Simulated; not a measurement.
# What other settings do to the phonons of H (Cmce, 4 atoms in the cell), part 2 of 2

Which inputs matter for the phonons of H (Cmce, 4 atoms in the cell), and which break the run?

DFT PBEsol, scalar-relativistic, plane waves, PAW.

So far, highest frequency on the path or at a solved wavevector (cm⁻¹): step 3 (the dispersion) 4236.

## (5) Test: spin polarisation on

The change under test: spin polarisation on. A non-magnetic cell should fall back to the same result. Against the base run the input also has no typed dielectric and Born tensors, no q mesh and Gaussian smearing of 0.05 eV.

File input.yaml:

```yaml
crystal:
  lattice:
    - [2.5660881208, -2.303937772, 0.0]
    - [2.5660881208, 2.303937772, 0.0]
    - [0.0, 0.0, 4.6114171972]
  atoms:
    - { symbol: H, position: [0.9412888192, 0.0587111808, 0.0577974234], spin: 1.0 }
    - { symbol: H, position: [0.4412888192, 0.5587111808, 0.4422025766] }
    - { symbol: H, position: [0.5587111808, 0.4412888192, 0.5577974234] }
    - { symbol: H, position: [0.0587111808, 0.9412888192, 0.9422025766] }
kpoints:
  mp_grid: { grid: [6, 6, 6] }
hamiltonian:
  xc: pbesol
scf:
  occupations: { method: gaussian, width: 0.05 }
output:
  eigenvalues: true
  populations: true
magnetization:
  spin_polarized: true
phonons:
  method: dfpt
```

The run is started by

```sh
dft run input.yaml --threads 4 --pin off --max-ram 7168MiB --backend cpu --events-out ev --progress --plain --runs-dir out
```

Numbers of over 12 decimals in the logs are rounded to 6 here.

The program printed:

```text
zone centre: on kpoints.mp_grid the ground state, and the responses unless they are solved on pairs of k-points, stand on 68 of the mesh's 216 k-points, reduced under 2 symmetry operations, with k and −k counted as one. Each operation leaves every solved displacement unchanged or reverses it
[...]
Crystal: 4 atoms, lattice volume = 54.526 Å³
Basis set: ecut = 420 eV, 1081 PW (Γ), exchange–correlation on 48×48×64 points (8 copies of the dense FFT grid, shifted against one another)
Bands: 7, of which v1, the nominal top of the filled ones, is band 2 counted from 1 (1 counted from 0)
Symmetry: 2 space group operations
[...]
k-points: 68 of 216 (time reversal used)
[...]
Starting moments: Σ|m| = 1 μB on 1 of 4 sites
[...]
SCF 1 converged in 14 iterations: F = -62.469657 eV  dr2 = 2.81e-12
[...]
Bands: 6, of which v1, the nominal top of the filled ones, is band 2 counted from 1 (1 counted from 0)
Symmetry: 8 space group operations
k-points: 68 of 216 (irreducible under 2 space group operations, time reversal used)
[...]
Stability of the state it starts from, as read at its close in the collinear treatment: not read negative (Ritz values of 1 − χ₀K, real part plus size of imaginary part, from 0.66 to 0.67, by its mixing steps under the symmetry group of the SCF that read it); its run was given moments
iter 1 solved again at ethr=7.15e-8 eV; its pass at ethr=3.10e-3 eV (dr2=2.86e-6 eV) is discarded
SCF iter   1: F=—  HF=-62.469657 eV  |F-HF|=—  |Δ(HF+E_count)|=         —  Δρ=1.23e-7 (↑1.23e-7 ↓1.23e-7)  dr2=8.20e-12  dr2_m=0.00e0  M=0.000 μB ∫|m|=0.000 μB  β_m=0.30  ethr=7.15e-8  ⟨swp⟩=2.0  Hψ=4389  notcnv=0
eigensolver tolerance schedule: the retry pair's looser diagonalisation over-reported the residual by 348652.20 of it (diagonalisation noise at an unbounded share of the residual, at the tolerance the schedule requests for it); recorded, not acted on — ethr = c·dr2/N_el stays at c = 1.0e-1
[...]
SCF iter   2: F=—  HF=-62.469657 eV  |F-HF|=—  |Δ(HF+E_count)|=   6.46e-9  Δρ=3.64e-8 (↑3.64e-8 ↓3.64e-8)  dr2=6.56e-13  dr2_m=0.00e0  M=0.000 μB ∫|m|=0.000 μB  β_m=0.27  ethr=1.00e-12  ⟨swp⟩=6.8  Hψ=1994  notcnv=0
SCF iter   3: F=-62.469657 eV  HF=-62.469657 eV  |F-HF|=2.42e-13  |Δ(HF+E_count)|=  7.11e-14  Δρ=2.79e-8 (↑2.79e-8 ↓2.79e-8)  dr2=3.76e-13  dr2_m=0.00e0  M=0.000 μB ∫|m|=0.000 μB  ethr=1.00e-12  ⟨swp⟩=2.0  Hψ=1156  notcnv=0
SCF 2 converged in 3 iterations: F = -62.469657 eV  dr2 = 3.76e-13
[...]
SCF converged after 3 iterations
Magnetization: 0.0000 μB (2.0000 up, 2.0000 down)
Absolute magnetization: 0.0000 μB (∫|ρ↑−ρ↓|)
[...]
Per-site moments (μB) at R_I (Å): [(0.0, 0.313311), (0.0, 0.313311), (0.0, 0.313311), (0.0, 0.313311)]
Free energy (F): -62.469657 eV
[...]
Internal energy: -62.469657 eV  (E = F + TS)
E sigma→0 (E₀):  -62.469657 eV
Fermi energy:    -3.699485 eV
[...]
--- Band table (eV; the first three rows and the last of 136) ---
[...]
k mesh reduced under 2 symmetry operations, with k and −k counted as one. Each operation leaves every solved displacement unchanged or reverses it
  ASR residual: 3.598e-5 → 0.000e0 eV/Å²; symmetrization residual: 1.205e-7 eV/Å²
  ASR residual per site (eV/Å²): 3.60e-5 3.60e-5 3.60e-5 3.60e-5
[...]
non-analytic LO–TO correction: not included (Born effective charges unavailable; polar crystals: no LO–TO splitting at Γ)
--- Löwdin populations: 4 sites ---
  site symbol       q [e]    m [muB]
     0      H      0.9746     0.0000
     1      H      0.9746     0.0000
     2      H      0.9746     0.0000
     3      H      0.9746     0.0000
  spilling = 0.025413 (of n_electrons = 4.000000)
```

Elapsed: 3.2 s, on 4 threads of Arm Neoverse V2, shared host; peak memory 0.37 GiB.

This step gave:

| Quantity | Value |
| --- | --- |
| gap by spin | 9.091, 9.091 eV |
| sum-rule residual before enforcement | 3.60e-5 eV/Å² |
| lowest optical zone-centre mode | 87.07 cm⁻¹ |

Patterns of degenerate modes are one choice out of their space. Modes at Γ:

```tsv
mode	frequency (cm⁻¹)	symmetry
1	0.0	acoustic
2	0.0	acoustic
3	0.0	acoustic
4	87.1	Au
5	87.7	B1g
6	109.8	B1u
7	127.8	B2u
8	130.8	Ag
9	190.9	B2g
10	255.1	B3g
11	4220.6	Ag
12	4234.4	B3g
```

With spin polarisation on the modes at Γ move by less than 0.1 cm⁻¹.

## (6) Test: response accuracy high

The change under test: response accuracy high. The key sets when the response loops end. Against the base run the input also has its own field response in place of the typed tensors.

File input.yaml:

```yaml
crystal:
  lattice:
    - [2.5660881208, -2.303937772, 0.0]
    - [2.5660881208, 2.303937772, 0.0]
    - [0.0, 0.0, 4.6114171972]
  atoms:
    - { symbol: H, position: [0.9412888192, 0.0587111808, 0.0577974234] }
    - { symbol: H, position: [0.4412888192, 0.5587111808, 0.4422025766] }
    - { symbol: H, position: [0.5587111808, 0.4412888192, 0.5577974234] }
    - { symbol: H, position: [0.0587111808, 0.9412888192, 0.9422025766] }
kpoints:
  mp_grid: { grid: [6, 6, 6] }
hamiltonian:
  xc: pbesol
scf:
  occupations: { method: fixed }
output:
  eigenvalues: true
phonons:
  method: dfpt
  dielectric: true
  rigid_motions: translations
  qmesh: [2, 2, 2]
  temperatures: { t_max: 1000, t_step: 50 }
  qpath:
    path:
      - [[0.0, 0.0, 0.0], [0.5, 0.5, 0.0], [0.45152938, 0.54847062, 0.0]]
      - [[-0.45152938, 0.45152938, 0.0], [0.0, 0.0, 0.0], [0.0, 0.0, 0.5], [-0.45152938, 0.45152938, 0.5]]
      - [[0.45152938, 0.54847062, 0.5], [0.5, 0.5, 0.5], [0.5, 0.5, 0.0]]
      - [[0.0, 0.0, 0.0], [0.0, 0.5, 0.0], [0.0, 0.5, 0.5], [0.0, 0.0, 0.5], [0.5, 0.5, 0.5]]
    npoints: 10
  response_accuracy: high
```

The program printed:

```text
[...]
Crystal: 4 atoms, lattice volume = 54.526 Å³
Basis set: ecut = 420 eV, 1081 PW (Γ), exchange–correlation on 48×48×64 points (8 copies of the dense FFT grid, shifted against one another)
Bands: 6, of which v1, the nominal top of the filled ones, is band 2 counted from 1 (1 counted from 0)
Symmetry: 8 space group operations
k-points: 112 of 216 (irreducible under 1 space group operation, time reversal used)
[...]
SCF iter   1: F=—  HF=-62.470370 eV  |F-HF|=—  |Δ(HF+E_count)|=         —  Δρ=3.66e-3  dr2=5.06e-3  ethr=1.77e-3  ⟨swp⟩=3.1  Hψ=4298  notcnv=0  defer=200
[...]
SCF iter   6: F=-62.469657 eV  HF=-62.469657 eV  |F-HF|=4.76e-13  |Δ(HF+E_count)|=  6.54e-10  Δρ=6.99e-8  dr2=1.99e-12  ethr=2.50e-12  ⟨swp⟩=5.9  Hψ=3323  notcnv=0
SCF 1 converged in 6 iterations: F = -62.469657 eV  dr2 = 1.99e-12
[...]
SCF converged after 6 iterations
Free energy (F): -62.469657 eV
[...]
Internal energy: -62.469657 eV  (E = F + TS)
E sigma→0 (E₀):  -62.469657 eV
Fermi energy:    -8.244856 eV
[...]
--- Band table (eV; the first three rows and the last of 112) ---
[...]
ASR residual: 3.980e-5 → 0.000e0 eV/Å²; symmetrization residual: 1.283e-9 eV/Å²
  ASR residual per site (eV/Å²): 3.98e-5 3.98e-5 3.98e-5 3.98e-5
[...]
ε∞ (high-frequency dielectric tensor):
        1.411176     0.000000     0.000000
        0.000000     1.503290     0.000000
        0.000000     0.000000     1.502796
  ε⁰ (static dielectric tensor: ions relaxed, cell fixed):
        1.411176    -0.000000    -0.000000
       -0.000000     1.539024     0.000000
       -0.000000     0.000000     1.547118
  ε⁰ − ε∞ (ionic part):
        0.000000    -0.000000    -0.000000
       -0.000000     0.035734     0.000000
       -0.000000     0.000000     0.044322
[...]
Born effective charges Z* (e; rows j = field, columns β = displacement):
    site 0:
         0.00000    0.00000   -0.00000
        -0.00000    0.00000    0.01277
        -0.00000    0.01221    0.00000
    site 1:
         0.00000    0.00000    0.00000
        -0.00000    0.00000   -0.01277
        -0.00000   -0.01221    0.00000
    site 2:
         0.00000    0.00000    0.00000
         0.00000    0.00000   -0.01277
        -0.00000   -0.01221    0.00000
    site 3:
         0.00000    0.00000   -0.00000
         0.00000    0.00000    0.01277
         0.00000    0.01221    0.00000
  Z* charge neutrality: 1.697e-5 e pre-enforcement
[...]
optical modes at Γ without the LO–TO term, one row a degenerate level:
      ω (cm⁻¹)  modes    IR ((D/Å)²/amu)
         87.06      1             0.0000
         87.75      1             0.0000
        109.75      1             0.0136
        127.82      1             0.0149
        130.76      1             0.0000
        190.87      1             0.0000
        255.09      1             0.0000
       4220.58      1             0.0000
       4234.36      1             0.0000
  optical modes at Γ + LO–TO along q̂ = [1.0000, 0.0000, 0.0000]:
      ω (cm⁻¹)  modes    IR ((D/Å)²/amu)
         87.06      1             0.0000
         87.75      1             0.0000
        109.75      1             0.0136
        127.82      1             0.0149
        130.76      1             0.0000
        190.87      1             0.0000
        255.09      1             0.0000
       4220.58      1             0.0000
       4234.36      1             0.0000
  optical modes at Γ + LO–TO along q̂ = [0.0000, 1.0000, 0.0000]:
      ω (cm⁻¹)  modes    IR ((D/Å)²/amu)
         87.06      1             0.0000
[...]
255.09      1             0.0000
       4220.58      1             0.0000
       4234.36      1             0.0000
  optical modes at Γ + LO–TO along q̂ = [0.0000, 0.0000, 1.0000]:
      ω (cm⁻¹)  modes    IR ((D/Å)²/amu)
         87.06      1             0.0000
         87.75      1             0.0000
        111.35      1             0.0136
        127.82      1             0.0149
        130.76      1             0.0000
        190.87      1             0.0000
        255.09      1             0.0000
       4220.58      1             0.0000
       4234.36      1             0.0000
--- Phonons (arbitrary-q DFPT): 6 irreducible q on the 2×2×2 mesh ---
[...]
interpolated dispersion: 115 rows × 12 modes
[...]
```

It took 7.8 s on 4 threads; peak memory 0.39 GiB.

Numbers from this step:

| Item | Value |
| --- | --- |
| sum-rule residual before enforcement | 3.98e-5 eV/Å² |
| lowest optical zone-centre mode | 87.06 cm⁻¹ |

Frequencies (cm⁻¹) solved at each irreducible wavevector; negative means imaginary. Frequencies by wavevector, by row:

```tsv
q in reciprocal lattice units	star	mode 1	mode 2	mode 3	mode 4	mode 10	mode 11	mode 12
0 0 0	1	0	0	0	87.1	255.1	4221	4234
0 0 -0.5	1	60.9	60.9	79.4	79.4	197.1	4228	4228
0 -0.5 0	2	64	64	89.6	89.6	187.3	4229	4229
0 -0.5 -0.5	2	61.2	61.2	68.8	68.8	182.2	4230	4230
-0.5 -0.5 0	1	-67	70.5	73.4	79.7	255	4226	4236
-0.5 -0.5 -0.5	1	75.7	75.7	92.7	92.7	184.1	4231	4231
```

Patterns of degenerate modes are one choice out of their space. Modes at Γ:

```tsv
mode	frequency (cm⁻¹)	symmetry
1	0.0	acoustic
2	0.0	acoustic
3	0.0	acoustic
4	87.1	Au
5	87.8	B1g
6	109.8	B1u
7	127.8	B2u
8	130.8	Ag
9	190.9	B2g
10	255.1	B3g
11	4220.6	Ag
12	4234.4	B3g
```

With response accuracy high the modes on the same q mesh, paired by rank, move by less than 0.1 cm⁻¹.

## (7) Test: Fermi-Dirac smearing 0.25 eV

The change under test: Fermi-Dirac smearing 0.25 eV. Smearing changes how the states near the Fermi level or the gap screen a displacement. Against the base run the input also has no typed dielectric and Born tensors.

Changes to input.yaml since step 6:

```diff
@@ -15,3 +15,3 @@
 scf:
-  occupations: { method: fixed }
+  occupations: { method: fermi_dirac, width: 0.25 }
 output:
@@ -20,4 +20,2 @@
   method: dfpt
-  dielectric: true
-  rigid_motions: translations
   qmesh: [2, 2, 2]
@@ -31,2 +29 @@
     npoints: 10
-  response_accuracy: high
```

The program printed:

```text
[...]
Crystal: 4 atoms, lattice volume = 54.526 Å³
Basis set: ecut = 420 eV, 1081 PW (Γ), exchange–correlation on 48×48×64 points (8 copies of the dense FFT grid, shifted against one another)
Bands: 6, of which v1, the nominal top of the filled ones, is band 2 counted from 1 (1 counted from 0)
Symmetry: 8 space group operations
k-points: 52 of 216
[...]
SCF iter   1: F=—  HF=-62.470373 eV  |F-HF|=—  |Δ(HF+E_count)|=         —  Δρ=3.66e-3  dr2=5.06e-3  ethr=1.77e-3  ⟨swp⟩=3.4  Hψ=2403  notcnv=0
[...]
SCF iter   6: F=-62.469657 eV  HF=-62.469657 eV  |F-HF|=2.56e-13  |Δ(HF+E_count)|=  6.60e-10  Δρ=6.00e-8  dr2=1.50e-12  ethr=1.00e-12  ⟨swp⟩=5.0  Hψ=880  notcnv=0
SCF 1 converged in 6 iterations: F = -62.469657 eV  dr2 = 1.50e-12
[...]
SCF iter   3: F=-62.469657 eV  HF=-62.469657 eV  |F-HF|=4.05e-13  |Δ(HF+E_count)|=  6.25e-13  Δρ=6.84e-8  dr2=4.90e-13  ethr=1.00e-12  ⟨swp⟩=1.0  Hψ=780  notcnv=0
SCF 2 converged in 3 iterations: F = -62.469657 eV  dr2 = 4.90e-13
k-points: 112 of 216 (irreducible under 1 space group operation, time reversal used)
[...]
SCF iter   3: F=-62.469657 eV  HF=-62.469657 eV  |F-HF|=8.67e-13  |Δ(HF+E_count)|=  6.75e-13  Δρ=9.73e-8  dr2=9.68e-13  ethr=1.00e-12  ⟨swp⟩=1.0  Hψ=1680  notcnv=0
SCF 3 converged in 3 iterations: F = -62.469657 eV  dr2 = 9.68e-13
[...]
WARN: eigensolver did not converge in 3 slots of this pass, the one above among them; of largest residual over every band (k=40): 1 band(s) unlocked (lowest unlocked band 5, counted from 0; max residual 2.68e-5 eV among the unlocked bands, 2.68e-5 eV over every band); of lowest unlocked band (k=40): band 5
[...]
SCF converged after 6 iterations
Free energy (F): -62.469657 eV
[...]
Internal energy: -62.469657 eV  (E = F + TS)
E sigma→0 (E₀):  -62.469657 eV
Entropy (-TS):   -0.000000 eV (-0.000 meV/atom)
Fermi energy:    -3.501027 eV
[...]
--- Band table (eV; the first three rows and the last of 52) ---
[...]
ASR residual: 3.407e-5 → 0.000e0 eV/Å²; symmetrization residual: 1.246e-7 eV/Å²
  ASR residual per site (eV/Å²): 3.41e-5 3.41e-5 3.41e-5 3.41e-5
[...]
Unit cell's response to a homogeneous field, on a k mesh of 6×6×6: 3 representative field directions (Σ response iterations 17)
  ε∞ (high-frequency dielectric tensor):
        1.411176     0.000000     0.000000
        0.000000     1.503290     0.000000
        0.000000     0.000000     1.502796
  ε⁰ (static dielectric tensor): not given — the deck does not say what the cell's rigid motions are, and on a molecule in a box or a wire the rigid rotations would enter the sum over the modes at Γ. For a crystal or a slab, whose only rigid motions are the translations, set phonons.rigid_motions: translations.
  Born effective charges Z* (e; rows j = field, columns β = displacement):
    site 0:
         0.00000   -0.00000   -0.00000
        -0.00000    0.00000    0.01277
         0.00000    0.01221    0.00000
    site 1:
         0.00000    0.00000    0.00000
        -0.00000    0.00000   -0.01277
         0.00000   -0.01221    0.00000
    site 2:
         0.00000    0.00000   -0.00000
         0.00000    0.00000   -0.01277
         0.00000   -0.01221    0.00000
    site 3:
         0.00000    0.00000    0.00000
         0.00000    0.00000    0.01277
         0.00000    0.01221    0.00000
  Z* charge neutrality: 1.652e-5 e pre-enforcement
[...]
optical modes at Γ without the LO–TO term, one row a degenerate level:
      ω (cm⁻¹)  modes    IR ((D/Å)²/amu)
         87.06      1             0.0000
         87.75      1             0.0000
        109.75      1             0.0136
        127.82      1             0.0149
        130.76      1             0.0000
        190.87      1             0.0000
        255.09      1             0.0000
       4220.58      1             0.0000
       4234.36      1             0.0000
  optical modes at Γ + LO–TO along q̂ = [1.0000, 0.0000, 0.0000]:
      ω (cm⁻¹)  modes    IR ((D/Å)²/amu)
         87.06      1             0.0000
         87.75      1             0.0000
        109.75      1             0.0136
        127.82      1             0.0149
        130.76      1             0.0000
        190.87      1             0.0000
        255.09      1             0.0000
       4220.58      1             0.0000
       4234.36      1             0.0000
  optical modes at Γ + LO–TO along q̂ = [0.0000, 1.0000, 0.0000]:
      ω (cm⁻¹)  modes    IR ((D/Å)²/amu)
         87.06      1             0.0000
         87.75      1             0.0000
        109.75      1             0.0136
        129.33      1             0.0149
        130.76      1             0.0000
        190.87      1             0.0000
        255.09      1             0.0000
       4220.58      1             0.0000
       4234.36      1             0.0000
  optical modes at Γ + LO–TO along q̂ = [0.0000, 0.0000, 1.0000]:
      ω (cm⁻¹)  modes    IR ((D/Å)²/amu)
         87.06      1             0.0000
         87.75      1             0.0000
        111.35      1             0.0136
        127.82      1             0.0149
        130.76      1             0.0000
        190.87      1             0.0000
        255.09      1             0.0000
       4220.58      1             0.0000
       4234.36      1             0.0000
--- Phonons (arbitrary-q DFPT): 6 irreducible q on the 2×2×2 mesh ---
[...]
interpolated dispersion: 115 rows × 12 modes
[...]
```

It took 7.7 s on 4 threads; peak memory 0.39 GiB; 28 s of CPU time.

Numbers from this step:

```
sum-rule residual before enforcement : 3.41e-5 eV/Å²
miss of the charge sum rule          : 1.65e-5 e
```

Frequencies (cm⁻¹) solved at each irreducible wavevector; negative means imaginary. Frequencies by wavevector, by row:

```tsv
q in reciprocal lattice units	star	mode 1	mode 2	mode 3	mode 4	mode 10	mode 11	mode 12
0 0 0	1	0	0	0	87.1	255.1	4221	4234
0 0 -0.5	1	60.9	60.9	79.4	79.4	197.1	4228	4228
0 -0.5 0	2	64	64	89.6	89.6	187.3	4229	4229
0 -0.5 -0.5	2	61.3	61.3	68.8	68.8	182.2	4230	4230
-0.5 -0.5 0	1	-67	70.5	73.4	79.7	255	4226	4236
-0.5 -0.5 -0.5	1	75.7	75.7	92.7	92.7	184.1	4231	4231
```

Patterns of degenerate modes are one choice out of their space. Modes at Γ:

```tsv
mode	frequency (cm⁻¹)	symmetry
1	0.0	acoustic
2	0.0	acoustic
3	0.0	acoustic
4	87.1	Au
5	87.8	B1g
6	109.8	B1u
7	127.8	B2u
8	130.8	Ag
9	190.9	B2g
10	255.1	B3g
11	4220.6	Ag
12	4234.4	B3g
```

With Fermi-Dirac smearing 0.25 eV the modes on the same q mesh, paired by rank, move by less than 0.1 cm⁻¹. The gap is many times the width, so the smearing changes the occupations by next to nothing.

## (8) What came out

| Property | Result |
| --- | --- |
| highest optical mode at the zone centre (no LO-TO term), base | 4234 cm⁻¹ |
| lowest optical zone-centre mode, base | 87.1 cm⁻¹ |
| highest optical mode at the zone centre (no LO-TO term), spin polarisation on | 4234 cm⁻¹ |
| lowest optical zone-centre mode, spin polarisation on | 87.1 cm⁻¹ |
| highest optical mode at the zone centre (no LO-TO term), response accuracy high | 4234 cm⁻¹ |
| lowest optical zone-centre mode, response accuracy high | 87.1 cm⁻¹ |
| highest optical mode at the zone centre (no LO-TO term), Fermi-Dirac smearing 0.25 eV | 4234 cm⁻¹ |
| lowest optical zone-centre mode, Fermi-Dirac smearing 0.25 eV | 87.1 cm⁻¹ |

In words: With Raman by displacements the run was refused at the start: Raman tensors asked of finite displacements. With spin polarisation on the modes at Γ move by less than 0.1 cm⁻¹. With response accuracy high the modes on the same q mesh, paired by rank, move by less than 0.1 cm⁻¹. With Fermi-Dirac smearing 0.25 eV the modes on the same q mesh, paired by rank, move by less than 0.1 cm⁻¹. The gap is many times the width, so the smearing changes the occupations by next to nothing. The base run itself has imaginary modes: it ran to its end, but the structure is not a minimum. The q mesh stands for a supercell only 6.9 Å across, so branches between the solved wavevectors are rough. Molecules or layers are held here by dispersion, which a functional without a dispersion term lacks, so the volume and the soft modes are poorly fixed (LDA binds such crystals far too tightly, GGAs too loosely). The program warns that the interpolation holds no quadrupole term, so branches close to Γ can be off in this crystal. These are harmonic frequencies at zero temperature: anharmonic shifts, linewidths and thermal expansion are left out.

[Logs are printed without paths, hosts, clocks, repeated set-up lines and the standing remarks that a program may print on its own settings, such as how far it seeks lower states.]

[Hosts, paths, dates, database ids (printed as entryN), source tags and the programs' standing remarks are cut or masked in the printed files.]
